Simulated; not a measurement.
## Bands by layer and vacuum level of the (100) face of fcc Sr (6-atom slab)

How far below the vacuum do the levels of the (100) face of fcc Sr (6-atom slab) lie, and where along the normal do they sit?

Calculated with an electronic-structure code; DFT, PBEsol, plane-wave PAW, default files, scalar-relativistic.

### Step 1. The structure

The cell holds 6 atoms: 6 Sr. Cell: a = 4.303 Å, b = 6.085 Å, c = 28.212 Å, α = 90.0°, β = 90.0°, γ = 135.0°. It derives from Sr. How the cell was made: stoichiometric; both faces alike. Regions: L1, 1 atom (1 Sr); L2, 1 atom (1 Sr); L3, 1 atom (1 Sr); rest, 3 atoms (3 Sr). Vacuum lies along c.

### Step 2. Relaxation

The cut or typed positions aren't at rest, and spectra shift with geometry, so the relaxation comes first. 2 atoms are held to stand for the bulk.

input.yaml

```yaml
crystal:
  lattice:
    - [4.3025326315, 0.0, 0.0]
    - [-4.3025326315, 4.3025326315, 0.0]
    - [0.0, 0.0, 28.21175]
  atoms:
    - { symbol: Sr, position: [1.0, 1.0, 0.769599546] }
    - { symbol: Sr, position: [1.0, 0.5, 0.661759728] }
    - { symbol: Sr, position: [1.0, 1.0, 0.553919909] }
    - { symbol: Sr, position: [1.0, 0.5, 0.446080091] }
    - { symbol: Sr, position: [1.0, 1.0, 0.338240272] }
    - { symbol: Sr, position: [1.0, 0.5, 0.230400454] }
kpoints:
  mp_grid: { grid: [10, 10, 1] }
scf:
  occupations: { method: fermi_dirac, width: 0.05 }
  n_extra_bands: 8
hamiltonian:
  xc: pbesol
  pseudopotentials: { kind: paw }
output:
  forces: true
  write_potential: true
  volumetric_format: []
relax:
  f_tol: 0.03
  max_steps: 45
  constraints: [{ sites: [2, 3] }]
```

Launch:

```console
dft run input.yaml --threads 4 --pin off --max-ram 10240MiB --backend cpu --events-out ev --progress --plain --runs-dir out
```

Numbers of over 12 decimals in the logs are rounded to 6 here.

Log:

```text
scf.n_extra_bands = 8 over 30 filled bands (N_el = 60.0): the run solves 38 bands
Engine: dft, x86_64-unknown-linux-gnu
Pseudopotentials: kind: paw
Pseudopotential: Sr, paw, valence charge 10, recommended cutoff 420 eV (normal), Sr.paw
Functional definition: PBEsol
  exchange = pbesol_x
  correlation = pbesol_c
Crystal: 6 atoms, lattice volume = 522.250 Å³
Basis set: ecut = 420 eV, 10143 PW (Γ), exchange–correlation on 60×90×384 points (8 copies of the dense FFT grid, shifted against one another)
Bands: 38, of which v1, the nominal top of the filled ones, is band 30 counted from 1 (29 counted from 0)
Symmetry: 16 space group operations
Space group: P4/nmm (ITA 129), of the structure as read, at distance tolerance 8.1e-5 Å
k-points: 21 of 100
Non-local potential: Sr, projectors of the file, l = 0: 3, l = 1: 2, l = 2: 2
PAW form: soft (Blöchl's): semilocal exchange-correlation on the pseudo side does not see the compensation charge
PAW frozen core: Sr, regenerated for the run's functional, and the local potential with it (the file was generated under x = pbe(κ = 0.804, μ = 0.219515), c = pbe(β = 0.066725))
PAW one-centre angular grid: Sr, 110 points (default); XC on 64 Gauss nodes
Initial density: superposition of atomic densities (neutral atoms: chi_scale 0, normalization atom), corrected by the library's trained network
Initial wavefunctions: pseudopotential atomic-orbital guess
Functional: x = pbesol(κ = 0.804, μ = 0.123457), c = pbesol(β = 0.046)
SCF iter   1: F=—  HF=-20952.438853 eV  |F-HF|=—  |Δ(HF+E_count)|=         —  Δρ=3.07e-3  dr2=3.66e0  ethr=1.77e-3  ⟨swp⟩=14.3  Hψ=5198  notcnv=0
preconditioner: auto → LDOS  [metal: Δε(μ)=0.010 eV  Ē_g=1.849 eV  σ=0.050 eV  W_gap=0.05  n_scr=60 (ndim 8)  ℏωp=5.6 eV  f_vac=0.295  D(μ)=8.99/eV (n_scr^D=50)  β→1.0]
SCF iter   2: F=—  HF=-20952.348395 eV  |F-HF|=—  |Δ(HF+E_count)|=   9.05e-2  Δρ=1.02e-3  dr2=5.09e-2  ethr=1.77e-3  ⟨swp⟩=1.4  Hψ=976  notcnv=0
SCF iter   3: F=—  HF=-20952.347322 eV  |F-HF|=—  |Δ(HF+E_count)|=   1.07e-3  Δρ=6.18e-4  dr2=2.08e-2  ethr=8.49e-5  ⟨swp⟩=3.6  Hψ=1374  notcnv=0
SCF iter   4: F=—  HF=-20952.346608 eV  |F-HF|=—  |Δ(HF+E_count)|=   7.14e-4  Δρ=1.81e-4  dr2=7.20e-4  ethr=3.46e-5  ⟨swp⟩=1.0  Hψ=798  notcnv=0
SCF iter   5: F=—  HF=-20952.346599 eV  |F-HF|=—  |Δ(HF+E_count)|=   8.69e-6  Δρ=4.34e-5  dr2=2.90e-5  ethr=1.20e-6  ⟨swp⟩=2.1  Hψ=1086  notcnv=0
SCF iter   6: F=-20952.346598 eV  HF=-20952.346605 eV  |F-HF|=6.06e-6  |Δ(HF+E_count)|=   5.23e-6  Δρ=2.72e-5  dr2=8.05e-6  ethr=3.75e-8  ⟨swp⟩=14.1  Hψ=8559  notcnv=0
SCF 1 converged in 6 iterations: F = -20952.346598 eV  dr2 = 8.05e-6
  greatest PAW one-centre occupation: 0.988 electrons in one spin orbital (limit 2), on the Sr atom at site 5 (counted from 0), in its partial waves of l = 0
relax step   1: F+E_penalty+E_count = -20952.34659849 eV  Δ(F+E_penalty+E_count) = +0.000e0 eV  max|allowed force component| = 1.522e-1 eV/Å  Δτ_max = 0.0000 Å  (6 SCF iters, dr2 threshold 2.25e-5 eV, accepted)
Initial density: handed on by an earlier stage of this run
Initial wavefunctions: those handed on with the density
iter 1 solved again at ethr=2.56e-4 eV; its pass at ethr=3.10e-3 eV (dr2=1.54e-1 eV) is discarded
SCF iter   1: F=—  HF=-20952.378729 eV  |F-HF|=—  |Δ(HF+E_count)|=         —  Δρ=1.16e-3  dr2=1.26e-1  ethr=2.56e-4  ⟨swp⟩=1.3  Hψ=3443  notcnv=0
preconditioner: auto → LDOS  [metal: Δε(μ)=0.021 eV  Ē_g=1.883 eV  σ=0.050 eV  W_gap=0.10  n_scr=60 (ndim 8)  ℏωp=5.6 eV  f_vac=0.307  D(μ)=8.85/eV (n_scr^D=50)  β→1.0]
SCF iter   2: F=—  HF=-20952.373519 eV  |F-HF|=—  |Δ(HF+E_count)|=   5.21e-3  Δρ=3.76e-4  dr2=3.17e-3  ethr=2.10e-4  ⟨swp⟩=2.1  Hψ=914  notcnv=0
SCF iter   3: F=—  HF=-20952.373518 eV  |F-HF|=—  |Δ(HF+E_count)|=   8.44e-7  Δρ=1.85e-4  dr2=1.05e-3  ethr=5.29e-6  ⟨swp⟩=2.0  Hψ=1314  notcnv=0
SCF iter   4: F=—  HF=-20952.373582 eV  |F-HF|=—  |Δ(HF+E_count)|=   6.42e-5  Δρ=1.19e-4  dr2=3.62e-4  ethr=1.75e-6  ⟨swp⟩=2.1  Hψ=1168  notcnv=0
SCF iter   5: F=—  HF=-20952.373553 eV  |F-HF|=—  |Δ(HF+E_count)|=   2.92e-5  Δρ=2.21e-5  dr2=2.33e-5  ethr=6.04e-7  ⟨swp⟩=1.8  Hψ=956  notcnv=0
SCF iter   6: F=-20952.373554 eV  HF=-20952.373554 eV  |F-HF|=3.54e-8  |Δ(HF+E_count)|=   1.41e-6  Δρ=6.26e-6  dr2=3.27e-7  ethr=2.41e-9  ⟨swp⟩=11.9  Hψ=7484  notcnv=0
SCF 2 converged in 6 iterations: F = -20952.373554 eV  dr2 = 3.27e-7
relax step   2: F+E_penalty+E_count = -20952.37355411 eV  Δ(F+E_penalty+E_count) = -2.696e-2 eV  max|allowed force component| = 1.068e-1 eV/Å  Δτ_max = 0.1252 Å  (6 SCF iters, dr2 threshold 1.45e-6 eV, accepted)
iter 1 solved again at ethr=4.43e-4 eV; its pass at ethr=3.10e-3 eV (dr2=2.66e-1 eV) is discarded
SCF iter   1: F=—  HF=-20952.406945 eV  |F-HF|=—  |Δ(HF+E_count)|=         —  Δρ=1.78e-3  dr2=2.15e-1  ethr=4.43e-4  ⟨swp⟩=1.0  Hψ=3627  notcnv=0
preconditioner: auto → LDOS  [metal: Δε(μ)=0.010 eV  Ē_g=1.888 eV  σ=0.050 eV  W_gap=0.05  n_scr=60 (ndim 8)  ℏωp=5.6 eV  f_vac=0.321  D(μ)=8.47/eV (n_scr^D=50)  β→1.0]
SCF iter   2: F=—  HF=-20952.394965 eV  |F-HF|=—  |Δ(HF+E_count)|=   1.20e-2  Δρ=5.87e-4  dr2=7.98e-3  ethr=3.58e-4  ⟨swp⟩=2.9  Hψ=1029  notcnv=0
SCF iter   3: F=—  HF=-20952.394644 eV  |F-HF|=—  |Δ(HF+E_count)|=   3.21e-4  Δρ=2.63e-4  dr2=1.65e-3  ethr=1.33e-5  ⟨swp⟩=2.0  Hψ=1352  notcnv=0
SCF iter   4: F=—  HF=-20952.394654 eV  |F-HF|=—  |Δ(HF+E_count)|=   1.05e-5  Δρ=1.51e-4  dr2=3.70e-4  ethr=2.74e-6  ⟨swp⟩=2.0  Hψ=1281  notcnv=0
SCF iter   5: F=—  HF=-20952.394603 eV  |F-HF|=—  |Δ(HF+E_count)|=   5.10e-5  Δρ=2.52e-5  dr2=1.81e-5  ethr=6.16e-7  ⟨swp⟩=2.0  Hψ=1300  notcnv=0
SCF iter   6: F=—  HF=-20952.394703 eV  |F-HF|=—  |Δ(HF+E_count)|=   9.98e-5  Δρ=8.09e-6  dr2=6.09e-7  ethr=3.02e-8  ⟨swp⟩=2.7  Hψ=1086  notcnv=0
SCF iter   7: F=-20952.394703 eV  HF=-20952.394703 eV  |F-HF|=4.98e-8  |Δ(HF+E_count)|=   4.48e-7  Δρ=3.13e-6  dr2=7.87e-8  ethr=1.67e-10  ⟨swp⟩=12.5  Hψ=6563  notcnv=0
SCF 3 converged in 7 iterations: F = -20952.394703 eV  dr2 = 7.87e-8
relax step   3: F+E_penalty+E_count = -20952.39470325 eV  Δ(F+E_penalty+E_count) = -2.115e-2 eV  max|allowed force component| = 3.712e-2 eV/Å  Δτ_max = 0.1946 Å  (7 SCF iters, accepted)
[...]
relax step   4: F+E_penalty+E_count = -20952.39631582 eV  Δ(F+E_penalty+E_count) = -1.613e-3 eV  max|allowed force component| = 3.201e-2 eV/Å  Δτ_max = 0.0899 Å  (7 SCF iters, accepted)
SCF iter   1: F=—  HF=-20952.396986 eV  |F-HF|=—  |Δ(HF+E_count)|=         —  Δρ=2.58e-4  dr2=1.32e-2  ethr=1.87e-4  ⟨swp⟩=4.0  Hψ=1665  notcnv=0
preconditioner: auto → LDOS  [metal: Δε(μ)=0.003 eV  Ē_g=1.890 eV  σ=0.050 eV  W_gap=0.02  n_scr=60 (ndim 8)  ℏωp=5.6 eV  f_vac=0.322  D(μ)=8.47/eV (n_scr^D=50)  β→1.0]
SCF iter   2: F=—  HF=-20952.396871 eV  |F-HF|=—  |Δ(HF+E_count)|=   1.15e-4  Δρ=7.66e-5  dr2=2.54e-4  ethr=2.20e-5  ⟨swp⟩=1.4  Hψ=980  notcnv=0
SCF iter   3: F=—  HF=-20952.396927 eV  |F-HF|=—  |Δ(HF+E_count)|=   5.64e-5  Δρ=4.76e-5  dr2=9.24e-5  ethr=4.23e-7  ⟨swp⟩=3.0  Hψ=1449  notcnv=0
SCF iter   4: F=—  HF=-20952.396997 eV  |F-HF|=—  |Δ(HF+E_count)|=   6.98e-5  Δρ=2.29e-5  dr2=5.49e-6  ethr=1.54e-7  ⟨swp⟩=2.4  Hψ=1195  notcnv=0
SCF iter   5: F=—  HF=-20952.396996 eV  |F-HF|=—  |Δ(HF+E_count)|=   1.19e-6  Δρ=3.63e-6  dr2=1.45e-7  ethr=9.16e-9  ⟨swp⟩=2.1  Hψ=1240  notcnv=0
SCF iter   6: F=-20952.396996 eV  HF=-20952.396996 eV  |F-HF|=2.53e-8  |Δ(HF+E_count)|=   9.18e-8  Δρ=1.76e-6  dr2=3.16e-8  ethr=1.67e-10  ⟨swp⟩=11.7  Hψ=6180  notcnv=0
SCF 5 converged in 6 iterations: F = -20952.396996 eV  dr2 = 3.16e-8
relax step   5: F+E_penalty+E_count = -20952.39699592 eV  Δ(F+E_penalty+E_count) = -6.801e-4 eV  max|allowed force component| = 2.613e-3 eV/Å  Δτ_max = 0.0232 Å  (6 SCF iters, accepted)
NSCF: frozen V_eff on 21 k-points
the band table was solved once a step of the walk had ended and its energy, with any forces and stress, was formed, with the checks that follow a solve (4064 applications of the Hamiltonian). They found nothing against the state; the energy, forces and stress were not computed again (output.eigenvalues in the input reference)
WARN: The output density's exchange-correlation potential varies sharply where the density is thin. Do not read a vacuum level from v_tot or v_xc, or from such a field of the output density. On a cell that repeats whose density bears no net charge and no dipole along the vacuum's axis use v_es (v_loc + v_h of the components); under efield.dipole_correction with no amplitude use v_es + v_field, which holds any externa [...]
SCF converged after 6 iterations
Free energy (F): -20952.396996 eV
Harris-Foulkes:  -20952.396996 eV  (|F-HF|=2.53e-8)
Internal energy: -20952.329174 eV  (E = F + TS)
E sigma→0 (E₀):  -20952.363085 eV
Entropy (-TS):   -0.067822 eV (-11.304 meV/atom)
Fermi energy:    2.305189 eV
--- Per-component energies (eV) ---
  E_band       = -986.531076
  E_kinetic    = 1446.579864
  E_local      = -17164.796127  (includes V_loc(G=0)·N_el)
  E_nonlocal   = 1226.200048
  E_hartree    = 7352.640443
  E_xc         = -1015.202014
  E_vxc        = -949.433140  (∫ρ·V_xc dr)
  E_paw        = -15867.483233  (= ΣΔE_a)
  E_vpaw       = -250.371662  (= ΣTr[D̂ρ^β])
  E_aug_tail   = -0.000008  (compensation charges beyond the density's cutoff)
  E_ewald      = 3068.925770
  E_core_change = 0.806084  (= ΣΔE_core)
  E_smearing   = -0.067822  (= −TS)
  E_closure    = 0.000000  (closes the sum)
  Σ components = -20952.396996   (vs F -20952.396996, Δ=0.00e0)
--- Forces (eV/Å), atoms counted from 1 ---
  atom   1  Sr     0.00000000     0.00000000     0.00127801
  atom   2  Sr     0.00000000     0.00000000     0.00261305
  atom   3  Sr     0.00000000     0.00000000    -0.12769530
  atom   4  Sr     0.00000000     0.00000000     0.12769530
  atom   5  Sr     0.00000000     0.00000000    -0.00261305
  atom   6  Sr     0.00000000     0.00000000    -0.00127801
  max |Σ_I F_I| component: 2.60e-17 eV/Å
--- Band table (eV; the first three rows and the last of 21) ---
  k-point 0: bands = [... 26 lower, -0.4163, 0.2555, 1.0003, 1.5205, 2.5927, 2.7194, 2.7898, 2.7999, ... 4 higher]
  k-point 1: bands = [... 26 lower, -0.3218, 0.3449, 1.0855, 1.6100, 2.6056, 2.7243, 2.8327, 2.8394, ... 4 higher]
  k-point 2: bands = [... 26 lower, -0.0520, 0.5942, 1.3171, 1.8585, 2.5457, 2.6549, 2.9392, 2.9428, ... 4 higher]
  k-point 20: bands = [... 26 lower, 1.9529, 1.9529, 2.3071, 2.3071, 2.6678, 2.6678, 2.6959, 2.6959, ... 4 higher]
--- Relaxed structure (5 steps of the walk, 5 accepted, 0 SCFs on fresh bases) ---
  F+E_penalty+E_count = -20952.39699592 eV   max|allowed force component| = 2.613e-3 eV/Å
  atoms:
    - { symbol: Sr, position: [1.0, 1.0, 0.755555] }
    - { symbol: Sr, position: [1.0, 0.5, 0.655298] }
    - { symbol: Sr, position: [1.0, 1.0, 0.553919909] }
    - { symbol: Sr, position: [1.0, 0.5, 0.446080] }
    - { symbol: Sr, position: [1.0, 1.0, 0.344702] }
    - { symbol: Sr, position: [1.0, 0.5, 0.244445] }
```

Elapsed: 15 s, on 4 threads of AMD EPYC 9R14 (Zen 4), shared host; peak memory 1.1 GiB; 55 s of CPU time.

Relaxation path:

```
step  energy less that of the first step (eV)  largest force component (eV/Å)
   1                                   0.0000                          0.1522
   2                                  -0.0270                          0.1068
   3                                  -0.0481                          0.0371
   4                                  -0.0497                          0.0320
   5                                  -0.0504                          0.0026
```

The run keeps the 16 symmetry operations that it works with, so distortions that break them were not tested.

The atoms that moved most (Å):

```
atom     dx     dy      dz  length
 Sr1  0.000  0.000  -0.396   0.396
 Sr6  0.000  0.000   0.396   0.396
 Sr2  0.000  0.000  -0.182   0.182
 Sr5  0.000  0.000   0.182   0.182
```

Final coordinates:

```xyz
6
Lattice="4.3025 0.0000 0.0000 -4.3025 4.3025 0.0000 0.0000 0.0000 28.2117" Properties=species:S:1:pos:R:3
Sr    0.0000    4.3025   21.3155
Sr    2.1513    2.1513   18.4871
Sr    0.0000    4.3025   15.6270
Sr    2.1513    2.1513   12.5847
Sr    0.0000    4.3025    9.7247
Sr    2.1513    2.1513    6.8962
```

This step gave:

| Quantity | Value |
| --- | --- |
| free energy | -20952.3970 eV |
| energy at zero smearing | -20952.3631 eV |
| smearing term TS | 0.06782 eV |
| Fermi energy | 2.305 eV |
| symmetry operations | 16 |
| work function, upper face | 2.537 eV |
| work function, lower face | 2.537 eV |

The relaxation ends 8.4 meV an atom lower, with a largest force component of 0.0026 eV/Å on the free atoms.

### Step 3. Layer-resolved bands, DOS and potential

This is the main run. States are solved along the surface zone's path and weighed by where they lie along the normal, since photoemission sees the top layers.

input.yaml

```yaml
crystal:
  lattice:
    - [4.3025326315, 0.0, 0.0]
    - [-4.3025326315, 4.3025326315, 0.0]
    - [0.0, 0.0, 28.21175]
  atoms:
    - { symbol: Sr, position: [1.0, 1.0, 0.7555551596] }
    - { symbol: Sr, position: [1.0, 0.5, 0.6552976076] }
    - { symbol: Sr, position: [1.0, 1.0, 0.553919909] }
    - { symbol: Sr, position: [1.0, 0.5, 0.446080091] }
    - { symbol: Sr, position: [1.0, 1.0, 0.3447023924] }
    - { symbol: Sr, position: [1.0, 0.5, 0.2444448404] }
kpoints:
  mp_grid: { grid: [12, 12, 1] }
scf:
  occupations: { method: fermi_dirac, width: 0.05 }
  n_extra_bands: 18
hamiltonian:
  xc: pbesol
  pseudopotentials: { kind: paw }
output:
  forces: true
  write_potential: true
  volumetric_format: []
  efg: { contact_densities: true }
  dos:
    projected: true
    de: 0.05
    e_range: [-30, 12]
    method: { smearing: { sigma: 0.15, scheme: gaussian } }
  eigenstates:
    kpoints:
      - [0.5, 0.0, 0.0]
      - [0.45833333, 0.0, 0.0]
      - [0.41666667, 0.0, 0.0]
      - [0.375, 0.0, 0.0]
      - [0.33333333, 0.0, 0.0]
      - [0.29166667, 0.0, 0.0]
      # [... 29 more points ...]
      - [0.05555556, 0.05555556, 0.0]
      - [0.02777778, 0.02777778, 0.0]
    e_range: [-8.0, 4.0]
    unfold:
      supercell_matrix: [[1, 0, 0], [0, 1, 0], [0, 0, 1]]
      layers:
        axis: 3
        edges: [0.10266, 0.294573, 0.449871, 0.550129, 0.705426, 0.897339]
```

Log:

```text
[...]
Sr: output.efg is read without spin–orbit coupling, which moves field gradients at and beside such atoms by some per cent and up to a factor of two; PAW files take it under magnetization.noncollinear and magnetization.spin_orbit
[...]
Crystal: 6 atoms, lattice volume = 522.250 Å³
Basis set: ecut = 420 eV, 10143 PW (Γ), exchange–correlation on 60×90×384 points (8 copies of the dense FFT grid, shifted against one another)
Bands: 48, of which v1, the nominal top of the filled ones, is band 30 counted from 1 (29 counted from 0)
Symmetry: 16 space group operations
[...]
k-points: 28 of 144
[...]
SCF iter   1: F=—  HF=-20952.486535 eV  |F-HF|=—  |Δ(HF+E_count)|=         —  Δρ=2.96e-3  dr2=3.32e0  ethr=1.77e-3  ⟨swp⟩=12.8  Hψ=9238  notcnv=0  defer=11
[...]
SCF iter   8: F=-20952.397969 eV  HF=-20952.397969 eV  |F-HF|=2.54e-8  |Δ(HF+E_count)|=   1.02e-7  Δρ=1.10e-6  dr2=3.40e-8  ethr=1.67e-10  ⟨swp⟩=22.4  Hψ=11768  notcnv=0
SCF 1 converged in 8 iterations: F = -20952.397969 eV  dr2 = 3.40e-8
[...]
NSCF: frozen V_eff on 37 k-points
[...]
SCF converged after 8 iterations
Free energy (F): -20952.397969 eV
[...]
Internal energy: -20952.334370 eV  (E = F + TS)
E sigma→0 (E₀):  -20952.366169 eV
Entropy (-TS):   -0.063599 eV (-10.600 meV/atom)
Fermi energy:    2.310537 eV
[...]
--- Forces (eV/Å), atoms counted from 1 ---
  atom   1  Sr     0.00000000     0.00000000     0.00109061
  atom   2  Sr     0.00000000     0.00000000     0.00076223
  atom   3  Sr     0.00000000    -0.00000000    -0.13148939
  atom   4  Sr     0.00000000    -0.00000000     0.13148939
  atom   5  Sr     0.00000000     0.00000000    -0.00076223
  atom   6  Sr     0.00000000     0.00000000    -0.00109061
  max |Σ_I F_I| component: 1.67e-17 eV/Å
--- PAW observables at the nuclei: V_zz in 10²¹ V/m², potentials from the cell's mean, atoms counted from 1 ---
  atom   1  Sr V_zz =    +2.459095   η = 0.0000   by run symmetry: allowed
            electrostatic potential = -5500.068346 V   contact ρ = 400408.523172 e/Å³
  atom   2  Sr V_zz =    +0.819663   η = 0.0000   by run symmetry: allowed
            electrostatic potential = -5500.745202 V   contact ρ = 400404.770857 e/Å³
  atom   3  Sr V_zz =    +0.016267   η = 0.0000   by run symmetry: allowed
            electrostatic potential = -5500.591417 V   contact ρ = 400404.848410 e/Å³
  atom   4  Sr V_zz =    +0.016267   η = 0.0000   by run symmetry: allowed
            electrostatic potential = -5500.591417 V   contact ρ = 400404.848410 e/Å³
  atom   5  Sr V_zz =    +0.819663   η = 0.0000   by run symmetry: allowed
            electrostatic potential = -5500.745202 V   contact ρ = 400404.770857 e/Å³
  atom   6  Sr V_zz =    +2.459095   η = 0.0000   by run symmetry: allowed
            electrostatic potential = -5500.068346 V   contact ρ = 400408.523172 e/Å³
--- Band table (eV; the first three rows and the last of 28) ---
  k-point 0: bands = [... 26 lower, -0.4129, 0.2587, 1.0025, 1.5248, 2.5967, 2.7210, 2.7876, 2.7979, ... 14 higher]
  k-point 1: bands = [... 26 lower, -0.3471, 0.3211, 1.0621, 1.5872, 2.6075, 2.7263, 2.8176, 2.8254, ... 14 higher]
  k-point 2: bands = [... 26 lower, -0.1561, 0.4992, 1.2294, 1.7649, 2.5905, 2.6977, 2.9012, 2.9084, ... 14 higher]
  k-point 27: bands = [... 26 lower, 1.9548, 1.9548, 2.3110, 2.3110, 2.6718, 2.6718, 2.6981, 2.6981, ... 14 higher]
```

It took 13 s on 4 threads; peak memory 1.3 GiB; 48 s of CPU time.

In the SCF lines HF is the Harris–Foulkes energy and dr2 the Hartree energy of the density residual, in eV; the loop may stop once dr2 is under the threshold and the program's other checks hold. Hψ counts applications of the Hamiltonian.

This step gave:

```
free energy                                    : -20952.3980 eV
energy at zero smearing                        : -20952.3662 eV
smearing term TS                               : 0.06360 eV
Fermi energy                                   : 2.311 eV
zero of energy                                 : Fermi level
share of occupied states in no projected shell : 0.0567 of the occupied states in the window
DOS at the Fermi level                         : 7.938 states/eV/cell
work function, upper face                      : 2.526 eV
work function, lower face                      : 2.526 eV
```

A(k,E), total over k along the path and E. Zero: Fermi level.

Values in eV⁻¹, 12 rows by 16 columns, each cell a mean:
```
4.6 4.1 5.7 5.1 4.8 5.3 6.8 7.1 5.1 3.8 4.8 5.8 5.1 4.8 5.3 6.8
6.4 7.7 6.7 4.5 4.1 4.9 4.5 4.6 6.5 7.6 6.5 5.8 4.5 4.1 4.9 4.5
7.7 6.0 3.6 3.1 3.2 3.7 4.3 4.4 5.3 6.1 5.1 4.1 3.2 3.2 3.7 4.3
3.8 2.7 1.9 1.7 1.6 2.0 3.0 3.2 3.2 3.4 4.3 2.0 1.7 1.6 2.0 3.0
0.6 1.9 1.7 1.5 1.5 1.6 3.2 3.6 2.5 1.8 1.9 1.8 1.5 1.5 1.6 3.2
0.2 0.5 2.0 1.6 1.6 1.9 1.0 0.5 0.5 0.3 0.4 1.9 1.6 1.6 1.9 1.0
0.1 0.1 0.8 1.9 2.0 1.2 0.2 0.2 0.2 0.1 0.1 0.7 1.9 2.0 1.2 0.2
0.1 0.1 0.1 0.5 0.6 0.2 0.1 0.1 0.1 0.1 0.1 0.1 0.4 0.6 0.2 0.1
0.1 0.1 0.1 0.1 0.1 0.1 0.1 0.1 0.1 0.1 0.1 0.1 0.1 0.1 0.1 0.1
0.0 0.0 0.0 0.1 0.1 0.1 0.0 0.0 0.0 0.0 0.0 0.0 0.1 0.1 0.1 0.0
0.0 0.0 0.0 0.0 0.0 0.0 0.0 0.0 0.0 0.0 0.0 0.0 0.0 0.0 0.0 0.0
0.0 0.0 0.0 0.0 0.0 0.0 0.0 0.0 0.0 0.0 0.0 0.0 0.0 0.0 0.0 0.0
```
Columns: k along the path (Å⁻¹) from 0 to 4.13 (not evenly spaced); rows upwards: E (eV) from -7.7 to 2.13.

[end of part 1 of 3]

[Logs are printed without paths, hosts, clocks, repeated set-up lines and the standing remarks that a program may print on its own settings, such as how far it seeks lower states.]

[Hosts, paths, dates, database ids (printed as entryN), source tags and the programs' standing remarks are cut or masked in the printed files.]

[Maps of the electrostatic potential energy from the program leave out the sawtooth potential of an applied field or a dipole correction, so their vacuum need not be flat; work functions include it.]
